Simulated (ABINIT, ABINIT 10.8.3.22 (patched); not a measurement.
# A GW run on LiF (Griceite) in ABINIT, with inputs changed

What do changed inputs do to GW on LiF (Griceite)?

Main program and level: ABINIT 10.8.3.22 (patched build); PBE and many-body steps on it, plane waves.

Most raw output is cut from this account.

## (1) The structure

The structure is cubic, space group Fm-3m (No. 225). The conventional cell has a = 4.028 Å, b = 4.028 Å, c = 4.028 Å, α = 90.00°, β = 90.00°, γ = 90.00°. Nearest to Li lie 6 F at 2.01 Å. Nearest to F lie 6 Li at 2.01 Å. Farther neighbours and most contacts between anions are not listed.

Coordinates:

```cif
data_structure
_symmetry_space_group_name_H-M 'Fm-3m'
_symmetry_Int_Tables_number 225
_cell_length_a 4.0280
_cell_length_b 4.0280
_cell_length_c 4.0280
_cell_angle_alpha 90.000
_cell_angle_beta 90.000
_cell_angle_gamma 90.000
_cell_volume 65.35
loop_
_atom_site_label
_atom_site_type_symbol
_atom_site_symmetry_multiplicity
_atom_site_Wyckoff_symbol
_atom_site_fract_x
_atom_site_fract_y
_atom_site_fract_z
_atom_site_occupancy
Li1 Li 4 a 0.00000 0.00000 0.00000 1
F1 F 4 b 0.50000 0.00000 0.00000 1
```

The cell and positions come from the Crystallography Open Database and are kept as given unless a step says otherwise.

## (2) Screening, 6×6×6 mesh, 27 bands, screening to 152.4 eV

This step: ABINIT 10.8.3.22 (patched build); RPA screening on PBE, plane waves, norm-conserving pseudopotentials.

The RPA dielectric matrix is built and inverted for each q.

Contents of run.abi:

```
acell 3*1.0 Angstrom
rprim 
  0.000000000000 2.014000000000 2.014000000000
  2.014000000000 0.000000000000 2.014000000000
  2.014000000000 2.014000000000 -0.000000000000
ntypat 2
znucl 3 9
natom 2
typat 1 2
xred 
  0.000000000000 0.000000000000 0.000000000000
  0.500000000000 0.500000000000 0.500000000000
pp_dirpath "pseudos"
pseudos "Li.upf, F.upf"
ecut 36
ngkpt 6 6 6
nshiftk 1
shiftk 0 0 0
kptopt 1
chksymbreak 0
istwfk *1
occopt 1
irdwfk 1
optdriver 3
nband 27
ecuteps 5.6
inclvkb 2
awtr 1
symchi 1
indata_prefix "in"
outdata_prefix "out"
tmpdata_prefix "tmp"
```

On the command line:

```sh
abinit run.abi > log
```

Elapsed: 26 s, on 1 MPI rank of Arm Neoverse V1, shared host; peak memory 0.17 GiB.

Numbers from this step:

```
ε∞ with local fields, on this mesh, along the program's q direction : 1.967
the same without local fields                                       : 2.060
plasma frequency                                                    : 29.05 eV
plane waves in the screening matrix                                 : 65
```

Local fields lower ε∞ by 5 %.

## (3) Base

The self-energy is evaluated for the states that the input lists, and the levels follow from it, in one-shot runs by the linearised quasiparticle equation.

This step: G0W0 on PBE, plane waves, norm-conserving pseudopotentials.

run.abi, as its differences from that of step 2:

```diff
@@ -23,8 +23,15 @@
 irdwfk 1
-optdriver 3
+optdriver 4
 nband 27
+gwcalctyp 0
+ecutsigx 36
+symsigma 1
+nkptgw 1
+kptgw 
+  0.0000000000 0.0000000000 0.0000000000
+bdgw 
+  3 9
 ecuteps 5.6
-inclvkb 2
-awtr 1
-symchi 1
+irdscr 1
+ppmodel 1
 indata_prefix "in"
```

On the command line:

```sh
abinit run.abi > log
```

The job ended after 2.8 s (1 MPI rank; peak memory 0.17 GiB).

Numbers from this step:

```
G0W0 gap on the points computed              : 13.19 eV
starting gap on the mesh                     : 9.114 eV
k of the valence top                         : 0, 0, 0
k of the conduction bottom                   : 0, 0, 0
Z at the valence top                         : 0.831
Z at the conduction bottom                   : 0.894
least direct G0W0 gap on the computed points : 13.19 eV
```

The gap on the mesh goes from 9.11 eV to 13.19 eV, a correction of +4.08 eV.

## (4) Coulomb singularity

run.abi, as its differences from that of step 3:

```diff
@@ -36,2 +36,3 @@
 ppmodel 1
+gw_icutcoul 7
 indata_prefix "in"
```

On the command line:

```sh
abinit run.abi > log
```

The job ended after 2.6 s (1 MPI rank; peak memory 0.17 GiB).

Numbers from this step:

```yaml
g0w0_gap_on_the_points_computed: 13.19 eV
starting_gap_on_the_mesh: 9.114 eV
k_of_the_valence_top: 0, 0, 0
k_of_the_conduction_bottom: 0, 0, 0
z_at_the_valence_top: 0.831
z_at_the_conduction_bottom: 0.894
least_direct_g0w0_gap_on_the_computed_points: 13.19 eV
```

Against G0W0 in ABINIT (6×6×6 mesh, 27 bands, screening to 152.4 eV, Godby-Needs plasmon pole), the gap moves by −0.007 eV.

## (5) The runs together

Times are wall times on 1 MPI rank of Arm Neoverse V1, shared host, good to a factor of about two. A run's time includes the screening step that it read.

| run | mesh | bands | screening cutoff (eV) | DFT gap (eV) | gap on the mesh (eV) | direct (eV) | ε∞ used | time |
| --- | --- | --- | --- | --- | --- | --- | --- | --- |
| base | 6×6×6 | 27 | 152.4 | 9.114 | 13.192 | 13.192 | 1.97 | 29 s |
| Coulomb singularity | 6×6×6 | 27 | 152.4 | 9.114 | 13.185 | 13.185 | 1.97 | 28 s |

## (6) Summary of results

| Item | Value |
| --- | --- |
| base | 13.192 eV |
| Coulomb singularity | 13.185 eV |
| known limits | not at the basis limit |

What this shows: Coulomb singularity: −0.007 eV against base (keys changed: gw_icutcoul). Bands and cutoff are finite, so the gap is not at the basis limit. The miss can reach some tenths of an eV and take either sign; the mesh is an error of its own. In the G0W0 runs levels were corrected at 1 k point alone, so a gap called «on the mesh» is the least over those, and an edge elsewhere would be missed.

[Paths, hosts, dates, memory and timing lines, banners, echoed tables and standing remarks are left out of the program output.]

[Logs are printed without paths, hosts, clocks, repeated set-up lines and the standing remarks that a program may print on its own settings, such as how far it seeks lower states.]

[Runs of the session that timed out or met a known fault of the program may be left out.]

[Hosts, paths, dates, database ids (printed as entryN), source tags and the programs' standing remarks are cut or masked in the printed files.]

[G0W0 gaps are taken among the corrected bands and points alone; a level outside them can change the order at an edge.]

[Where the unnamed code stands beside ABINIT at settings called matched, ABINIT's density can come from a denser mesh and the files from another edition; pairs whose starting gaps differed by over 0.03 eV were left out, so agreement reads better than it is.]
